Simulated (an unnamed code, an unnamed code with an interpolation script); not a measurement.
# Settings in Wannier-interpolated G0W0: CaTiO3 (I4/mcm), part 2 of 2

Wanted: errors and cost of interpolated bands of CaTiO3 (I4/mcm) under coarser or faulty settings.

unnamed code; maximally localised Wannier functions, LDA, plane waves, PAW; PAW set soft_1. Known limits of the many-body steps: not at the basis limit; coarse k mesh.

So far. Step 4 (Wannier model on 4×4×4): Near the gap the model misses directly solved bands by 0.9 meV r.m.s. and by 10 meV at most in the window tested. This tests the starting bands, not the corrections carried with them.

## 5. A faulty Wannier input

The input, input.yaml:

```yaml
crystal:
  lattice:
    - [-2.7492, 2.7492, 3.8914]
    - [2.7492, -2.7492, 3.8914]
    - [2.7492, 2.7492, -3.8914]
  atoms:
    - { symbol: Ca, position: [0.75, 0.25, 0.5] }
    - { symbol: Ca, position: [0.25, 0.75, 0.5] }
    - { symbol: Ti, position: [0.0, 0.0, 0.0] }
    - { symbol: Ti, position: [0.5, 0.5, 0.0] }
    - { symbol: O, position: [0.25, 0.25, 0.0] }
    - { symbol: O, position: [0.75, 0.75, 0.0] }
    - { symbol: O, position: [0.7284, 0.2284, 0.9568] }
    - { symbol: O, position: [0.2284, 0.2716, 0.5] }
    - { symbol: O, position: [0.2716, 0.7716, 0.0432] }
    - { symbol: O, position: [0.7716, 0.7284, 0.5] }
kpoints:
  mp_grid: { grid: [4, 4, 4] }
hamiltonian:
  xc: lda
  pseudopotentials: { kind: paw, paw: { folder: soft_1 }, xc_functional: pbe }
scf:
  occupations: { method: fixed }
  n_extra_bands: 62
output:
  wannier:
    kmesh: [4, 4, 4]
    projections: [{ species: O, l: p, shell: 2 }, { species: Ti, l: d, shell: 3 }]
    minimise: true
    write_hr: true
    seedname: w
    conv_tol: 1.0e-06
    max_iter: 20000
    stability_check: false
    disentanglement:
      window: [3.58, 10.41]
      frozen_window: [3.58, 10.21]
      conv_tol: 1.0e-08
```

On the command line:

```bash
$ dft run input.yaml --threads 3 --pin off --max-ram 92160MiB --backend cuda --events-out ev --progress --plain --runs-dir out --devices 1 --max-vram 13GiB
```

Numbers of over 12 decimals in the logs are rounded to 6 here.

The log of the run:

```text
scf.n_extra_bands = 62 over 40 filled bands (N_el = 80.0): the run solves 102 bands
GPUs: using 1 of 1 available (devices: 1).
Engine: dft, x86_64-unknown-linux-gnu
Pseudopotentials: kind: paw
Pseudopotential: Ca, paw, valence charge 10, recommended cutoff 420 eV (normal), soft_1/Ca.paw
Pseudopotential: Ti, paw, valence charge 12, recommended cutoff 420 eV (normal), soft_1/Ti.paw
Pseudopotential: O, paw, valence charge 6, recommended cutoff 420 eV (normal), soft_1/O.paw
Functional definition: SPW92
  exchange = slater_x
  correlation = pw_c
device memory: the entry about to start is reckoned to put 4.3 GiB on a device that reports 37.0 GiB free (of which the cap on the GPU budget leaves the run 13.0 GiB)
GPU FFT provider: cuFFT
GPU libraries: cuBLAS 13.8.2, cuFFT 12.4.0, cuSOLVER 12.3.4
Crystal: 10 atoms, lattice volume = 117.646 Å³
Basis set: ecut = 420 eV, 2277 PW (Γ)
Bands: 102, of which v1, the nominal top of the filled ones, is band 40 counted from 1 (39 counted from 0)
Symmetry: 16 space group operations
Space group: I4/mcm (ITA 140), of the structure as read, at distance tolerance 4.9e-5 Å
k-points: 13 of 64
Non-local potential: Ca, projectors of the file, l = 0: 3, l = 1: 2, l = 2: 2
Non-local potential: Ti, projectors of the file, l = 0: 3, l = 1: 2, l = 2: 3, l = 3: 1
Non-local potential: O, projectors of the file, l = 0: 2, l = 1: 2, l = 2: 1
PAW form: soft (Blöchl's): semilocal exchange-correlation on the pseudo side does not see the compensation charge
[...]
NSCF: frozen V_eff on 13 k-points
[...]
device memory: the entry about to start is reckoned to put 3.9 GiB on a device that reports 39.6 GiB free (of which the cap on the GPU budget leaves the run 13.0 GiB)
NSCF: frozen V_eff on 17 k-points
the Wannier pass solved 17 of the 64 points of its mesh, and has the states at the others by symmetry: states obtained by the crystal's operations at points that were solved too leave a residual of 3.57e-13 eV (read by the count's bands and the next), within 8.33e-6 eV
SCF converged after 10 iterations
Free energy (F): -11794.451691 eV
Harris-Foulkes:  -11794.451691 eV  (|F-HF|=1.02e-9)
Internal energy: -11794.451691 eV  (E = F + TS)
E sigma→0 (E₀):  -11794.451691 eV
Fermi energy:    8.540803 eV
--- Per-component energies (eV) ---
  E_band       = -604.747373
  E_kinetic    = 2065.541376
  E_local      = -5075.955253  (includes V_loc(G=0)·N_el)
  E_nonlocal   = 633.335444
  E_hartree    = 1838.809583
  E_xc         = -907.897571
  E_vxc        = -1152.739354  (∫ρ·V_xc dr)
  E_paw        = -4537.160843  (= ΣΔE_a)
  E_vpaw       = -752.554646  (= ΣTr[D̂ρ^β])
  E_aug_tail   = 0.004602  (compensation charges beyond the density's cutoff)
  E_ewald      = -5812.928791
  E_core_change = 1.799762  (= ΣΔE_core)
  E_smearing   = -0.000000  (= −TS)
  E_closure    = 0.000000  (closes the sum)
  Σ components = -11794.451691   (vs F -11794.451691, Δ=0.00e0)
--- Band table (eV; the first three rows and the last of 13) ---
  k-point 0: bands = [... 36 lower, 8.1421, 8.4159, 8.5408, 8.5408, 10.4056, 10.4056, 10.4117, 12.6604, ... 58 higher]
  k-point 1: bands = [... 36 lower, 7.8732, 7.9309, 7.9367, 8.5255, 10.4744, 11.4458, 11.4697, 12.5030, ... 58 higher]
  k-point 2: bands = [... 36 lower, 6.8566, 7.8421, 7.8563, 8.4874, 10.5557, 12.2754, 12.2883, 12.2928, ... 58 higher]
  k-point 12: bands = [... 36 lower, 6.8432, 7.8869, 7.8869, 8.4261, 10.5847, 12.2446, 12.2446, 12.4367, ... 58 higher]
```

It took 8.2 s on 1 × NVIDIA H100 80GB HBM3 (shared by 6 runs) with 3 threads of AMD EPYC 7R13 (Zen 3), shared host; peak memory 1 GiB.

The self-consistent loop converged; the step after it was not made. The program's words: output.wannier: at mesh point 0 (counted from 0) output.wannier.disentanglement.window holds 20 states for 28 functions, beside 0 of inner shells that are left out. Raise the window's top, and output.wannier.disentanglement.top_band where it is typed. No Wannier file is written

The fault put into this input: an outer window with too few states.

## 6. G0W0: 4×4×4 mesh, 490 empty bands, screening to 150 eV, PAW set soft_1 files

G0W0 replaces the xc potential by the self-energy, built once from these orbitals. Only a window of levels is corrected, while the sums run over the empty bands that the input names.

This step: G0W0 on LDA, plane waves, PAW; PAW set soft_1.

input.yaml, the sections that differ from step 5:

```yaml
scf:
  occupations: { method: fixed }
gw:
  n_empty_bands: 490
  ecut_chi: 150.0
  qp_bands: [v18, c9]
  screening: { model: contour_deformation }
# crystal, kpoints, hamiltonian: as in step 5
# output: removed
```

The log of the run:

```text
GPUs: using 1 of 1 available (devices: 1).
[...]
GPU FFT provider: cuFFT
GPU libraries: cuBLAS 13.8.2, cuFFT 12.4.0, cuSOLVER 12.3.4
Crystal: 10 atoms, lattice volume = 117.646 Å³
Basis set: ecut = 420 eV, 2277 PW (Γ)
Bands: 50, of which v1, the nominal top of the filled ones, is band 40 counted from 1 (39 counted from 0)
Symmetry: 16 space group operations
[...]
k-points: 13 of 64
[...]
12    45     12.4366   -14.7679    -7.4663   -23.6416  0.6835    13.9203    13.8441  root
    12    46     12.5396   -14.1079    -7.6492   -23.3036  0.6993    14.1695    14.0861  root
    12    47     13.1519   -15.5527    -7.3473   -24.5082  0.7064    14.8431    14.7601  root
    12    48     13.9214   -15.7290    -7.0170   -24.3534  0.7149    15.6064    15.5289  root
    12    49     14.5446    -8.7325    -5.6401   -16.2660  0.7743    16.5331    16.4380  root ?
[key lines of the parts left out:]
SCF converged after 9 iterations
Free energy (F): -11794.451691 eV
Fermi energy:    8.540788 eV
```

Run time: 1.8 min. Hardware: 1 × NVIDIA H100 80GB HBM3 (shared by 6 runs) with 3 threads; peak memory 1.7 GiB.

The G0W0 gap on the mesh is 3.563 eV.

## 7. G0W0: 2×2×2 mesh, 490 empty bands, screening to 150 eV, PAW set soft_1 files

input.yaml, as its differences from that of step 6:

```diff
@@ -17,3 +17,3 @@
 kpoints:
-  mp_grid: { grid: [4, 4, 4] }
+  mp_grid: { grid: [2, 2, 2] }
 hamiltonian:
```

The log of the run:

```text
GPUs: using 1 of 1 available (devices: 1).
[...]
concurrent solve slots: 2 of 3 are kept, ahead of what memory takes: no pass of the eigensolver takes more rounds on 2
[...]
GPU FFT provider: cuFFT
GPU libraries: cuBLAS 13.8.2, cuFFT 12.4.0, cuSOLVER 12.3.4
Crystal: 10 atoms, lattice volume = 117.646 Å³
Basis set: ecut = 420 eV, 2277 PW (Γ)
[...]
3    45     12.3893   -14.7769    -7.5189   -23.6546  0.6814    13.8257    13.7481  root
     3    46     12.4778   -14.0670    -7.7845   -23.3402  0.6946    14.0580    13.9666  root
     3    47     13.0857   -15.4460    -7.5222   -24.5099  0.7002    14.7215    14.6274  root
     3    48     13.8661   -15.7386    -7.1590   -24.4282  0.7067    15.4810    15.3966  root
     3    49     14.5450    -8.7027    -5.8602   -16.2847  0.7637    16.4174    16.2668  root ?
[key lines of the parts left out:]
SCF converged after 10 iterations
Free energy (F): -11794.116259 eV
Fermi energy:    8.599409 eV
```

It took 19 s on 1 × NVIDIA H100 80GB HBM3 (shared by 6 runs) with 3 threads; peak memory 1.3 GiB; 28 s of CPU time.

The G0W0 gap on the mesh is 3.334 eV.

## 8. G0W0: 4×4×4 mesh, 228 empty bands, screening to 90 eV, PAW set soft_1 files

input.yaml, as its differences from that of step 7:

```diff
@@ -17,3 +17,3 @@
 kpoints:
-  mp_grid: { grid: [2, 2, 2] }
+  mp_grid: { grid: [4, 4, 4] }
 hamiltonian:
@@ -24,4 +24,4 @@
 gw:
-  n_empty_bands: 490
-  ecut_chi: 150.0
+  n_empty_bands: 228
+  ecut_chi: 90
   qp_bands: [v18, c9]
```

The log of the run:

```text
GPUs: using 1 of 1 available (devices: 1).
[...]
GPU FFT provider: cuFFT
GPU libraries: cuBLAS 13.8.2, cuFFT 12.4.0, cuSOLVER 12.3.4
Crystal: 10 atoms, lattice volume = 117.646 Å³
Basis set: ecut = 420 eV, 2277 PW (Γ)
Bands: 50, of which v1, the nominal top of the filled ones, is band 40 counted from 1 (39 counted from 0)
Symmetry: 16 space group operations
[...]
k-points: 13 of 64
[...]
12    45     12.4366   -14.7679    -7.2046   -23.6416  0.6884    14.2241    14.1057  root ?
    12    46     12.5396   -14.1079    -7.3969   -23.3036  0.7038    14.4716    14.3384  root ?
    12    47     13.1519   -15.5527    -7.0484   -24.5082  0.7112    15.1751    15.0590  root ?
    12    48     13.9214   -15.7290    -6.7181   -24.3534  0.7199    15.9358    15.8277  root ?
    12    49     14.5446    -8.7325    -5.4681   -16.2660  0.7766    16.7053    16.6100  root
[key lines of the parts left out:]
SCF converged after 9 iterations
Free energy (F): -11794.451691 eV
Fermi energy:    8.540788 eV
```

Elapsed: 32 s, on 1 × NVIDIA H100 80GB HBM3 (shared by 6 runs) with 3 threads; peak memory 1.3 GiB; 55 s of CPU time.

The G0W0 gap on the mesh is 3.546 eV.

## 9. G0W0: 4×4×4 mesh, 490 empty bands, screening to 150 eV, plasmon pole, PAW set soft_1 files

input.yaml, as its differences from that of step 8:

```diff
@@ -24,5 +24,5 @@
 gw:
-  n_empty_bands: 228
-  ecut_chi: 90
+  n_empty_bands: 490
+  ecut_chi: 150.0
   qp_bands: [v18, c9]
-  screening: { model: contour_deformation }
+  screening: { model: godby_needs }
```

The log of the run:

```text
GPUs: using 1 of 1 available (devices: 1).
[...]
GPU FFT provider: cuFFT
GPU libraries: cuBLAS 13.8.2, cuFFT 12.4.0, cuSOLVER 12.3.4
Crystal: 10 atoms, lattice volume = 117.646 Å³
Basis set: ecut = 420 eV, 2277 PW (Γ)
Bands: 50, of which v1, the nominal top of the filled ones, is band 40 counted from 1 (39 counted from 0)
Symmetry: 16 space group operations
[...]
k-points: 13 of 64
[...]
0    30      5.5302   -24.8485     5.0988   -19.2735  0.7563     5.0465     5.0540  root
[...]
12    46     12.5396   -14.1079    -7.3990   -23.3036  0.7550    14.3552    14.3363  root
    12    47     13.1519   -15.5527    -7.1202   -24.5082  0.7506    14.9906    14.9871  root
    12    48     13.9214   -15.7290    -6.8070   -24.3534  0.7663    15.7668    15.7388  root
    12    49     14.5446    -8.7325    -5.4402   -16.2660  0.8279    16.6592    16.6379  root
[key lines of the parts left out:]
SCF converged after 9 iterations
Free energy (F): -11794.451691 eV
Fermi energy:    8.540788 eV
```

The job ended after 2.6 min (1 × NVIDIA H100 80GB HBM3 (shared by 6 runs) with 3 threads; peak memory 3.9 GiB).

The G0W0 gap on the mesh is 3.579 eV.

## 10. Interpolated results

Times are wall times on 1 × NVIDIA H100 80GB HBM3 (shared by 6 runs) with 3 threads of AMD EPYC 7R13 (Zen 3), shared host, good to a factor of about two.

```csv
GW mesh,empty bands,cutoff (eV),frequency,gap on mesh (eV),gap over zone (eV),direct gap (eV),valence width (eV),GW time
4×4×4,490,150,contour deformation,3.563,3.563,3.564,4.754,1.8 min
2×2×2,490,150,contour deformation,3.334,3.441,3.451,4.829,19 s
4×4×4,228,90,contour deformation,3.546,3.546,3.546,4.882,32 s
4×4×4,490,150,plasmon pole,3.579,3.579,3.579,5.174,2.6 min
```

## 11. Results

| Quantity | Value |
| --- | --- |
| 4×4×4 mesh, 490 empty bands, screening to 150 eV, PAW set soft_1 files | 3.56 eV |
| 2×2×2 mesh, 490 empty bands, screening to 150 eV, PAW set soft_1 files | 3.44 eV |
| 4×4×4 mesh, 228 empty bands, screening to 90 eV, PAW set soft_1 files | 3.55 eV |
| 4×4×4 mesh, 490 empty bands, screening to 150 eV, plasmon pole, PAW set soft_1 files | 3.58 eV |

In words: The largest change, −0.12 eV in the gap over the zone, comes with 2×2×2 mesh, 490 empty bands, screening to 150 eV, PAW set soft_1 files. The first run is a reference, not a converged one, and where a row moves several settings no single cause can be named. Rows on another GW mesh add that mesh's corrections to the bands of the one model. With 2×2×2 mesh, 490 empty bands, screening to 150 eV, PAW set soft_1 files the gap over the zone moves by −0.12 eV and that on the mesh by −0.23 eV. With 4×4×4 mesh, 228 empty bands, screening to 90 eV, PAW set soft_1 files the gap over the zone moves by −0.02 eV and that on the mesh by −0.02 eV. With 4×4×4 mesh, 490 empty bands, screening to 150 eV, plasmon pole, PAW set soft_1 files the gap over the zone moves by +0.02 eV and that on the mesh by +0.02 eV. Gaps over the zone and on the mesh differ where an edge lies off the mesh, or where a GW run starts from another density: the starting gap over the zone is 1.865 eV, on the GW meshes it is 1.865 eV and 1.748 eV.

[Paths, hosts, dates, memory and timing lines, banners, echoed tables and standing remarks are left out of the program output.]

[Logs are printed without paths, hosts, clocks, repeated set-up lines and the standing remarks that a program may print on its own settings, such as how far it seeks lower states.]

[Runs of the session that timed out or met a known fault of the program may be left out.]

[Hosts, paths, dates, database ids (printed as entryN), source tags and the programs' standing remarks are cut or masked in the printed files.]
